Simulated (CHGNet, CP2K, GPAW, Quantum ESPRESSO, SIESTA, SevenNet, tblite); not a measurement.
# SIESTA runs on I4/m (COD entry) Ti5Te4, size series (72 atoms)

Aim: run I4/m (COD entry) Ti5Te4, size series (72 atoms) in SIESTA and see how near its forces come to a plane-wave reference.

Method: the method is named at each step, in SIESTA 5.4.2.

## Step 1: Starting point

The cell holds 72 atoms: 40 Ti and 32 Te. Its edges and angles: a = 10.164 Å, b = 10.164 Å, c = 15.088 Å, α = 90.0°, β = 90.0°, γ = 90.0°. It derives from Ti5Te4 (I4/m (measured, COD)), repeated 1×1×4. I4/m (COD entry) Ti5Te4 (cell 10.16, 10.16, 3.772, 90, 90, 90), 1 x 1 x 4 conventional cells; every coordinate displaced by a Gaussian of 0.05 Å. Then every atom was moved at random, 0.05 Å r.m.s. a Cartesian component.

The yardstick, on the same geometry:

```
method                 : Kohn-Sham DFT, PBE, SSSP efficiency 1.3.0 pseudopotentials, plane waves (Quantum ESPRESSO 7.5); sssp-pbe-1.3.0-efficiency, cutoffs 45/360 Ry, Γ point
r.m.s. force component : 0.703 eV/Å
longest force          : 2.806 eV/Å
pressure               : 1.668 GPa
time                   : 6 min on 4 MPI ranks of Arm Neoverse V1, shared host
CPU time               : 24 min
```

## Step 2: PBE, DZP, shift 0.01 Ry, mesh 500 Ry

Method: Kohn-Sham DFT, PBE, PseudoDojo 0.4.1 norm-conserving pseudopotentials (converted to PSML), numerical atomic orbitals (DZP), diagonalisation.

The .psml files are PseudoDojo norm-conserving potentials that we converted to this format, checked against plane waves on the same files for H, C, O, Si, Ge and Ca alone.

File input.fdf:

```
SystemLabel cell
NumberOfAtoms 72
NumberOfSpecies 2
%block ChemicalSpeciesLabel
  1 22 Ti
  2 52 Te
%endblock ChemicalSpeciesLabel
LatticeConstant 1.0 Ang
%block LatticeVectors
  10.16400 0.00000 0.00000
  0.00000 10.16400 0.00000
  0.00000 0.00000 15.08800
%endblock LatticeVectors
PAO.BasisSize DZP
PAO.EnergyShift 0.01 Ry
XC.Functional GGA
XC.Authors PBE
MeshCutoff 500 Ry
%block kgrid_Monkhorst_Pack
  1 0 0 0.0
  0 1 0 0.0
  0 0 1 0.0
%endblock kgrid_Monkhorst_Pack
SolutionMethod diagon
OccupationFunction FD
ElectronicTemperature 580 K
SCF.Mixer.Method Pulay
SCF.Mixer.Weight 0.05
SCF.Mixer.History 8
SCF.Mix Hamiltonian
MaxSCFIterations 300
SCF.DM.Tolerance 1e-04
SCF.H.Tolerance 1.0e-3 eV
WriteForces T
Write.HirshfeldPop T
Write.VoronoiPop T
Write.DM F
Write.H F
XML.Write F
AtomicCoordinatesFormat Fractional
%block AtomicCoordinatesAndAtomicSpecies
  0.00123 0.00591 0.00158 1
  0.50819 0.50267 0.12884 1
  0.30899 0.62561 0.99812 1
  0.68034 0.36348 0.99263 1
  0.38309 0.31610 0.00016 1
  0.61316 0.68389 0.00423 1
  0.80949 0.12551 0.11701 1
  0.18927 0.88382 0.12543 1
  0.88613 0.81083 0.12453 1
  0.11751 0.17047 0.12422 1
  0.05803 0.71761 0.00214 2
  0.94503 0.28410 0.99812 2
  0.27588 0.04575 0.00380 2
  0.71904 0.92622 0.99655 2
  0.55754 0.21713 0.11437 2
  0.43714 0.77389 0.12309 2
  0.79088 0.56505 0.12992 2
  0.21820 0.45143 0.13228 2
  0.99942 0.99588 0.24965 1
  0.49839 0.51180 0.37706 1
  0.31267 0.62420 0.24571 1
  0.69105 0.37264 0.25120 1
  0.37773 0.30556 0.24542 1
  0.62996 0.67534 0.25554 1
  0.81231 0.12193 0.36846 1
  0.17573 0.87445 0.37156 1
  0.88998 0.81173 0.38729 1
  0.11974 0.18104 0.36988 1
  0.05271 0.72575 0.25167 2
  0.94825 0.29007 0.24298 2
  0.28170 0.05191 0.24891 2
  0.71470 0.94370 0.24350 2
  0.54898 0.22641 0.37189 2
  0.43218 0.78585 0.37811 2
  0.78173 0.55172 0.37190 2
  0.22991 0.44066 0.37542 2
  0.00576 0.00712 0.49861 1
  0.48233 0.49329 0.61764 1
  0.31738 0.62447 0.49860 1
  0.69384 0.38056 0.49561 1
  0.37758 0.31499 0.50541 1
  0.62457 0.67875 0.50345 1
  0.82294 0.12408 0.62986 1
  0.19041 0.87036 0.62751 1
  0.87307 0.82124 0.62202 1
  0.12501 0.16505 0.62916 1
  0.05432 0.72203 0.49564 2
  0.94457 0.27872 0.49805 2
  0.28278 0.06451 0.49698 2
  0.71821 0.92980 0.49912 2
  0.55653 0.21047 0.62403 2
  0.43267 0.78361 0.62408 2
  0.78551 0.56451 0.62497 2
  0.21573 0.44596 0.63608 2
  0.00789 0.00120 0.74538 1
  0.50156 0.50235 0.87626 1
[... 12 atom lines left out ...]
  0.56267 0.21233 0.87735 2
  0.45204 0.78644 0.87485 2
  0.77656 0.56282 0.87387 2
  0.23011 0.43628 0.86965 2
%endblock AtomicCoordinatesAndAtomicSpecies
```

The run is started by

```
$ OMP_NUM_THREADS=1 mpirun -np 2 siesta < input.fdf > output.txt
```

The program printed:

```text
Version         : 5.4.2
reinit: System Name:
reinit: System Label: cell
initatom: Reading input for the pseudopotentials and atomic orbitals ----------
Species number:   1 Atomic number:   22 Label: Ti
Species number:   2 Atomic number:   52 Label: Te
Ground state valence configuration (from tables):   4s02  4p00  3d02  4f00
Ground state valence configuration (from tables):   5s02  5p04  5d00  4f00
---- Processing specs for species: Ti
GGA--PBE XC_GGA_X_PBE--XC_GGA_C_PBE pb
Semicore shell(s) with  8 electrons included in the valence for Ti
---- Processing specs for species: Te
GGA--PBE XC_GGA_X_PBE--XC_GGA_C_PBE pb
Semicore shell(s) with 10 electrons included in the valence for Te
Semicore shell(s): 3s 3p
Fallback to non-perturbative polarization scheme for Ti
Please see the manual if this is not desired in principle
Semicore shell(s): 4d
Fallback to non-perturbative polarization scheme for Te
Please see the manual if this is not desired in principle
Ti pseudopotential only contains V_ls up to l=2 -- lmxkb reset.
Te pseudopotential only contains V_ls up to l=2 -- lmxkb reset.
Using PAO.SplitTailNorm
%block ChemicalSpeciesLabel
    1   22 Ti                      # Species index, atomic number, species label
    2   52 Te                      # Species index, atomic number, species label
%endblock ChemicalSpeciesLabel
%block PAO.Basis                 # Define Basis set
Ti                    5                    # Species label, number of l-shells
 n=3   0   1                         # n, l, Nzeta
   2.839
   1.000
 n=4   0   2                         # n, l, Nzeta
   7.610      5.692
   1.000      1.000
 n=3   1   1                         # n, l, Nzeta
   3.183
   1.000
 n=4   1   1                         # n, l, Nzeta
   7.610
   1.000
 n=3   2   2                         # n, l, Nzeta
   5.233      3.462
   1.000      1.000
Te                    4                    # Species label, number of l-shells
 n=5   0   2                         # n, l, Nzeta
   5.007      3.586
   1.000      1.000
 n=5   1   2                         # n, l, Nzeta
   6.342      4.603
   1.000      1.000
 n=4   2   1                         # n, l, Nzeta
   2.914
   1.000
 n=5   2   1                         # n, l, Nzeta
   6.342
   1.000
%endblock PAO.Basis
coor:   Atomic-coordinates input format  =     Fractional
siesta: System type = bulk
initatomlists: Number of atoms, orbitals, and projectors:     72  1336  1296
siesta: ******************** Simulation parameters ****************************
Total number of electrons:   992.000000
Total ionic charge:   992.000000
 Kpoints in:            1 . Kpoints trimmed:            1
siesta: k-grid: Number of k-points = 1
siesta: k-points from Monkhorst-Pack grid
siesta: k-cutoff (effective) =     5.082 Ang
siesta: k-point supercell and displacements
siesta: k-grid:     1     0     0      0.000
siesta: k-grid:     0     1     0      0.000
siesta: k-grid:     0     0     1      0.000
                     ====================================
                        Single-point calculation
                     ====================================
outcell: Unit cell vectors (Ang):
       10.164000    0.000000    0.000000
        0.000000   10.164000    0.000000
        0.000000    0.000000   15.088000
outcell: Cell vector modules (Ang)   :   10.164000   10.164000   15.088000
outcell: Cell angles (23,13,12) (deg):     90.0000     90.0000     90.0000
outcell: Cell volume (Ang**3)        :   1558.6944
Gamma-point calculation with multiply-connected orbital pairs
Gamma-point calculation with multiply-connected orbital pairs
Folding of H and S implicitly performed
Folding of H and S implicitly performed
new_DM -- step:     1
Initializing Density Matrix...
Attempting to read DM from file... Failed...
DM filled with atomic data:
InitMesh: MESH = 144 x 144 x 216 = 4478976
InitMesh: Mesh cutoff (required, used) =   500.000   554.750 Ry
stepf: Fermi-Dirac step function
        iscf     Eharris(eV)        E_KS(eV)     FreeEng(eV)     dDmax    Ef(eV) dHmax(eV)
   scf:    1  -155506.148068  -155826.939220  -155827.442203  1.604413 -3.357563 10.072959
   scf:    2  -155886.141464  -155865.088108  -155865.654543  0.325126 -3.381131  5.107131
   scf:    3  -155881.644787  -155875.112907  -155875.672633  0.148988 -3.450168  4.224297
   scf:    4  -155881.514845  -155878.986875  -155879.556662  0.071717 -3.506028  4.271978
   scf:    5  -155887.290117  -155883.685496  -155884.256812  0.058282 -3.589965  4.058557
   scf:    6  -155896.954108  -155891.689464  -155892.299139  0.091538 -3.843619  1.918294
[...]
scf:   27  -155893.625643  -155893.625636  -155894.261844  0.000036 -3.943352  0.001743
   scf:   28  -155893.625637  -155893.625637  -155894.261844  0.000023 -3.943332  0.001528
   scf:   29  -155893.625643  -155893.625640  -155894.261846  0.000037 -3.943328  0.000969
SCF Convergence by DM+H criterion
max |DM_out - DM_in|         :     0.0000365710
max |H_out - H_in|      (eV) :     0.0009689669
SCF cycle converged after 29 iterations
Using DM_out to compute the final energy and forces
siesta: E_KS(eV) =          -155893.6256
siesta: E_KS - E_eggbox =   -155893.6256
siesta: Atomic forces (eV/Ang):
     1   -0.637627   -0.843750   -0.164104
     2   -0.497587   -0.638997   -0.033365
     3    0.518267   -0.250944   -0.206717
     4    1.148676    1.596113    0.744394
     5   -0.591522    0.334827   -0.087944
     6    0.666728   -0.806096   -0.266710
[...]
70   -1.248221   -0.029071   -0.221034
    71    0.183530   -0.699414    0.332925
    72   -0.914066    0.307912    0.749175
----------------------------------------
   Tot   -0.004886   -0.000050    0.003576
----------------------------------------
   Max    2.065850
   Res    0.750933    sqrt( Sum f_i^2 / 3N )
----------------------------------------
   Max    2.065850    constrained
Stress tensor Voigt[x,y,z,yz,xz,xy] (kbar):      -17.67       -8.34      -12.58       -0.98       -3.32        4.17
(Free)E + p*V (eV/cell)  -155881.7470
Target enthalpy (eV/cell)  -155894.2618
siesta: Program's energy decomposition (eV):
siesta: Ebs     =    -30141.821307
siesta: Eions   =    195913.768908
siesta: Ena     =     19607.415241
siesta: Ekin    =     75320.418948
siesta: Enl     =    -25075.136463
siesta: DEna    =      1139.088726
siesta: DUscf   =        25.227898
siesta: Ex      =    -29108.874868
siesta: Ec      =     -1887.996214
siesta: Exc     =    -30996.871082
siesta: Eharris =   -155893.625643
siesta: Etot    =   -155893.625640
siesta: FreeEng =   -155894.261846
siesta: Final energy (eV):
siesta:  Band Struct. =  -30141.821307
siesta:       Kinetic =   75320.418948
siesta:       Hartree =   37084.103366
siesta:         Exch. =  -29108.874868
siesta:         Corr. =   -1887.996214
siesta:   Exch.-corr. =  -30996.871082
siesta:  Ion-electron = -155833.965235
siesta:       Ion-ion =  -81467.311637
siesta:         Total = -155893.625640
siesta:         Fermi =      -3.943328
siesta: Stress tensor (static) (eV/Ang**3):
siesta:    -0.011029    0.002603   -0.002070
siesta:     0.002603   -0.005205   -0.000610
siesta:    -0.002070   -0.000610   -0.007853
siesta: Cell volume =       1558.694447 Ang**3
siesta: Pressure (static):
siesta:                Solid            Molecule  Units
siesta:           0.00008745          0.00003487  Ry/Bohr**3
siesta:           0.00802906          0.00320207  eV/Ang**3
siesta:          12.86397526          5.13028611  kBar
    Orbital volume contribution        =          60.412270 eV
    (Free)E + p_basis*V_orbitals       =     -155833.849576 eV
    (Free)Eharris+ p_basis*V_orbitals  =     -155833.849579 eV
Hirshfeld Atomic Populations:
Atom #   charge [q] valence [e]  Species
     1    -0.069208   12.069208  Ti
     2    -0.060486   12.060486  Ti
     3    -0.019829   12.019829  Ti
     4    -0.022994   12.022994  Ti
     5    -0.020149   12.020149  Ti
     6    -0.031280   12.031280  Ti
[...]
11     0.042814   15.957186  Te
    12     0.040397   15.959603  Te
    13     0.041878   15.958122  Te
    14     0.041389   15.958611  Te
    15     0.039048   15.960952  Te
    16     0.039496   15.960504  Te
[...]
--------------------
 Total    -0.000007
Voronoi Atomic Populations:
Atom #   charge [q] valence [e]  Species
[...]
62    -0.038257   12.038257  Ti
    63    -0.053424   12.053424  Ti
    64    -0.033428   12.033428  Ti
[...]
70     0.053496   15.946504  Te
    71     0.047745   15.952255  Te
    72     0.044578   15.955422  Te
--------------------
 Total    -0.000007
```

Banners, paths, timers and routine set-up lines are dropped from the logs unmarked, and long logs keep their key lines alone; longer cuts are marked.

Against the reference:

```yaml
r_m_s_force_component: 0.7509 eV/Å
r_m_s_difference_of_force_components: 97.34 meV/Å
longest_difference_of_force_vectors: 267.2 meV/Å
force_difference_over_r_m_s_force: 13.85 %
slope_of_forces_against_the_reference_s: 1.061
correlation_of_force_components: 0.9932
pressure: 1.286 GPa
pressure_difference: -0.3819 GPa
```

Length of the force difference by element (eV/Å):

```tsv
element	atoms	mean	most
Te	32	0.18	0.27
Ti	40	0.15	0.23
```

Local excerpt of 9 atoms (numbers count through the whole input) about Ti27, which bears the longest force; x, y, z are measured from there.

```tsv
atom	x	y	z	distance (Å)	bonds	Hirshfeld charge (e)	Fx	Fy	Fz (eV/Å)
Ti27	0.00	0.00	0.00	0.00	5	-0.02	-1.82	0.93	-2.07
Te47	1.67	-0.91	1.63	2.51	6	0.04	1.42	-1.14	1.98
Te50	-1.75	1.20	1.69	2.71	6	0.03	-0.30	1.59	-0.23
Te29	1.65	-0.87	-2.05	2.77	6	0.04	0.48	-1.23	-0.44
Ti37	1.18	1.99	1.68	2.85	4	-0.06	-0.58	-0.97	0.07
Te35	-1.10	-2.64	-0.23	2.87	6	0.04	0.84	0.37	0.78
Ti26	2.90	0.64	-0.24	2.98	5	-0.03	0.64	0.76	0.44
Ti19	1.11	1.87	-2.08	3.01	4	-0.07	-0.32	0.94	-0.04
Te32	-1.78	1.34	-2.17	3.11	6	0.04	0.23	-0.34	0.53
```

Forces lie 14 % from the reference's.

## Step 3: PBE, DZP, shift 0.01 Ry, mesh 200 Ry

Method: Kohn-Sham DFT, PBE, PseudoDojo 0.4.1 norm-conserving pseudopotentials (converted to PSML), numerical atomic orbitals (DZP), diagonalisation.

input.fdf: that of step 2 with these lines changed.

```diff
@@ -17,3 +17,3 @@
 XC.Authors PBE
-MeshCutoff 500 Ry
+MeshCutoff 200 Ry
 %block kgrid_Monkhorst_Pack
```

The program printed:

```text
Version         : 5.4.2
reinit: System Name:
reinit: System Label: cell
initatom: Reading input for the pseudopotentials and atomic orbitals ----------
Species number:   1 Atomic number:   22 Label: Ti
Species number:   2 Atomic number:   52 Label: Te
Ground state valence configuration (from tables):   4s02  4p00  3d02  4f00
Ground state valence configuration (from tables):   5s02  5p04  5d00  4f00
---- Processing specs for species: Ti
GGA--PBE XC_GGA_X_PBE--XC_GGA_C_PBE pb
Semicore shell(s) with  8 electrons included in the valence for Ti
---- Processing specs for species: Te
GGA--PBE XC_GGA_X_PBE--XC_GGA_C_PBE pb
Semicore shell(s) with 10 electrons included in the valence for Te
Semicore shell(s): 3s 3p
Fallback to non-perturbative polarization scheme for Ti
[... lines left out ...]
Total number of electrons:   992.000000
[... lines left out ...]
stepf: Fermi-Dirac step function
        iscf     Eharris(eV)        E_KS(eV)     FreeEng(eV)     dDmax    Ef(eV) dHmax(eV)
[... lines left out ...]
SCF Convergence by DM+H criterion
[... lines left out ...]
SCF cycle converged after 29 iterations
[... lines left out ...]
   Max    2.066038
[... lines left out ...]
   Max    2.066038    constrained
Stress tensor Voigt[x,y,z,yz,xz,xy] (kbar):      -18.72       -9.42      -13.17       -0.99       -3.32        4.17
[... lines left out ...]
siesta: DEna    =      1138.947323
siesta: DUscf   =        25.223733
siesta: Ex      =    -29109.044279
siesta: Ec      =     -1888.395470
siesta: Exc     =    -30997.439749
siesta: Eharris =   -155894.149258
siesta: Etot    =   -155894.149255
siesta: FreeEng =   -155894.785401
siesta: Final energy (eV):
siesta:  Band Struct. =  -30142.099398
siesta:       Kinetic =   75320.682241
siesta:       Hartree =   37084.332938
siesta:         Exch. =  -29109.044279
siesta:         Corr. =   -1888.395470
siesta:   Exch.-corr. =  -30997.439749
siesta:  Ion-electron = -155834.413357
siesta:       Ion-ion =  -81467.311329
siesta:         Total = -155894.149255
siesta:         Fermi =      -3.943475
siesta: Stress tensor (static) (eV/Ang**3):
siesta:    -0.011683    0.002603   -0.002072
siesta:     0.002602   -0.005879   -0.000617
siesta:    -0.002072   -0.000617   -0.008222
siesta: Cell volume =       1558.694447 Ang**3
siesta: Pressure (static):
siesta:                Solid            Molecule  Units
siesta:           0.00009361          0.00004092  Ry/Bohr**3
siesta:           0.00859474          0.00375751  eV/Ang**3
siesta:          13.77029152          6.02019525  kBar
    Orbital volume contribution        =          60.412270 eV
    (Free)E + p_basis*V_orbitals       =     -155834.373131 eV
    (Free)Eharris+ p_basis*V_orbitals  =     -155834.373134 eV
Hirshfeld Atomic Populations:
Atom #   charge [q] valence [e]  Species
     1    -0.069212   12.069212  Ti
     2    -0.060481   12.060481  Ti
     3    -0.019786   12.019786  Ti
[...]
11     0.042777   15.957223  Te
    12     0.040352   15.959648  Te
    13     0.041823   15.958177  Te
[...]
--------------------
 Total    -0.000008
Voronoi Atomic Populations:
Atom #   charge [q] valence [e]  Species
[...]
63    -0.052466   12.052466  Ti
    64    -0.033246   12.033246  Ti
[...]
71     0.047626   15.952374  Te
    72     0.044452   15.955548  Te
--------------------
 Total    -0.000009
```

Numbers from this run, and their distance from the reference:

```
r.m.s. force component                          : 0.7507 eV/Å
r.m.s. difference of force components           : 97.07 meV/Å
longest difference of force vectors             : 268.5 meV/Å
force difference over r.m.s. force              : 13.81 %
slope of forces against the reference's         : 1.06
correlation of force components                 : 0.9932
pressure                                        : 1.377 GPa
pressure difference                             : -0.2913 GPa
energy less the same-level run's                : -7.272 meV/atom
r.m.s. force difference from the same-level run : 2.077 meV/Å
```

Against the first run (14 %), the force difference from the reference is 14 %: the change moves forces by 2.1 meV/Å r.m.s., so most of the difference comes from elsewhere.

## Step 4: Side by side

Differences are against the plane-wave reference, forces as r.m.s. over components; share is that over the reference's r.m.s. force, slope the least-squares factor from reference forces to these. Total energies of different programs have different zeros and aren't compared.

```tsv
run	Δ force, r.m.s. (meV/Å)	share (%)	slope	Δ pressure (GPa)	cores	CPU time	memory (GiB)
reference	-	-	-	-	4	24 min	3.9
SIESTA PBE, DZP, shift 0.01 Ry, mesh 500 Ry	97.3	13.8	1.061	-0.382	2	-	-
SIESTA PBE, DZP, shift 0.01 Ry, mesh 200 Ry	97.1	13.8	1.060	-0.291	2	-	-
```

CPU time is summed over cores on a shared host, where runs went side by side, so it is rough. Memory under MPI is the largest rank's times the ranks.

Within one program, basis, potentials and functional, energies share a zero. Each run against its twin at the usual cutoff or grid and solver:

```tsv
run	twin	Δ energy (meV/atom)	Δ force, r.m.s. (meV/Å)
SIESTA PBE, DZP, shift 0.01 Ry, mesh 200 Ry	DZP, shift 0.01 Ry, mesh 500 Ry	-7.27	2.08
```

A second geometry, displaced anew (every atom was moved at random, 0.08 Å r.m.s. a Cartesian component), gives an energy difference that all programs can be tested on. The reference puts it at 39.91 meV/atom.

```tsv
run	energy less the first geometry's (meV/atom)	error (meV/atom)	force share at the second geometry (%)
SIESTA PBE, DZP, shift 0.01 Ry, mesh 500 Ry	42.89	2.98	10.6
SIESTA PBE, DZP, shift 0.01 Ry, mesh 200 Ry	42.89	2.97	10.6
```

Further runs of this program without a result: SIESTA PBE, SZ, shift 0.01 Ry, mesh 500 Ry (cut off at its time limit).

## Step 5: Outcome

```json
{
  "nearest in forces": "a tie at 14 % of 2 runs: SIESTA PBE, DZP, shift 0.01 Ry, mesh 500 Ry; SIESTA PBE, DZP, shift 0.01 Ry, mesh 200 Ry"
}
```

What this shows: The PBE runs in local orbitals differ by 14 % in each run; basis, grid and potentials can all enter. All runs miss the energy difference between the two geometries, 39.9 meV/atom in the reference, by about 3.0 meV/atom. The potentials hold different valence shells: 672 electrons in the reference, 992 in SIESTA; this bears on differences. The reference's pressure holds the uncorrected Pulay stress of its 45 Ry basis, so small pressure differences, and their order, may be the reference's own error. The reference's pressure of 1.7 GPa belongs to a cell and atoms that aren't relaxed at this level. The runs have no spin polarisation, so any moments at edges, vacancies or dangling bonds can't form. The electronic-structure runs sample only Γ, in a cell whose shortest periodic width is 10 Å, which is coarse for a cell with partly filled levels. Spin–orbit coupling is left out, which matters for the levels of the heavy elements.

[Also dropped from logs without a mark: logging warnings of Python, and SIESTA's first energy breakdown and zero terms.]

[Logs are printed without paths, hosts, clocks, repeated set-up lines and the standing remarks that a program may print on its own settings, such as how far it seeks lower states.]

[Hosts, paths, dates, database ids (printed as entryN), source tags and the programs' standing remarks are cut or masked in the printed files.]
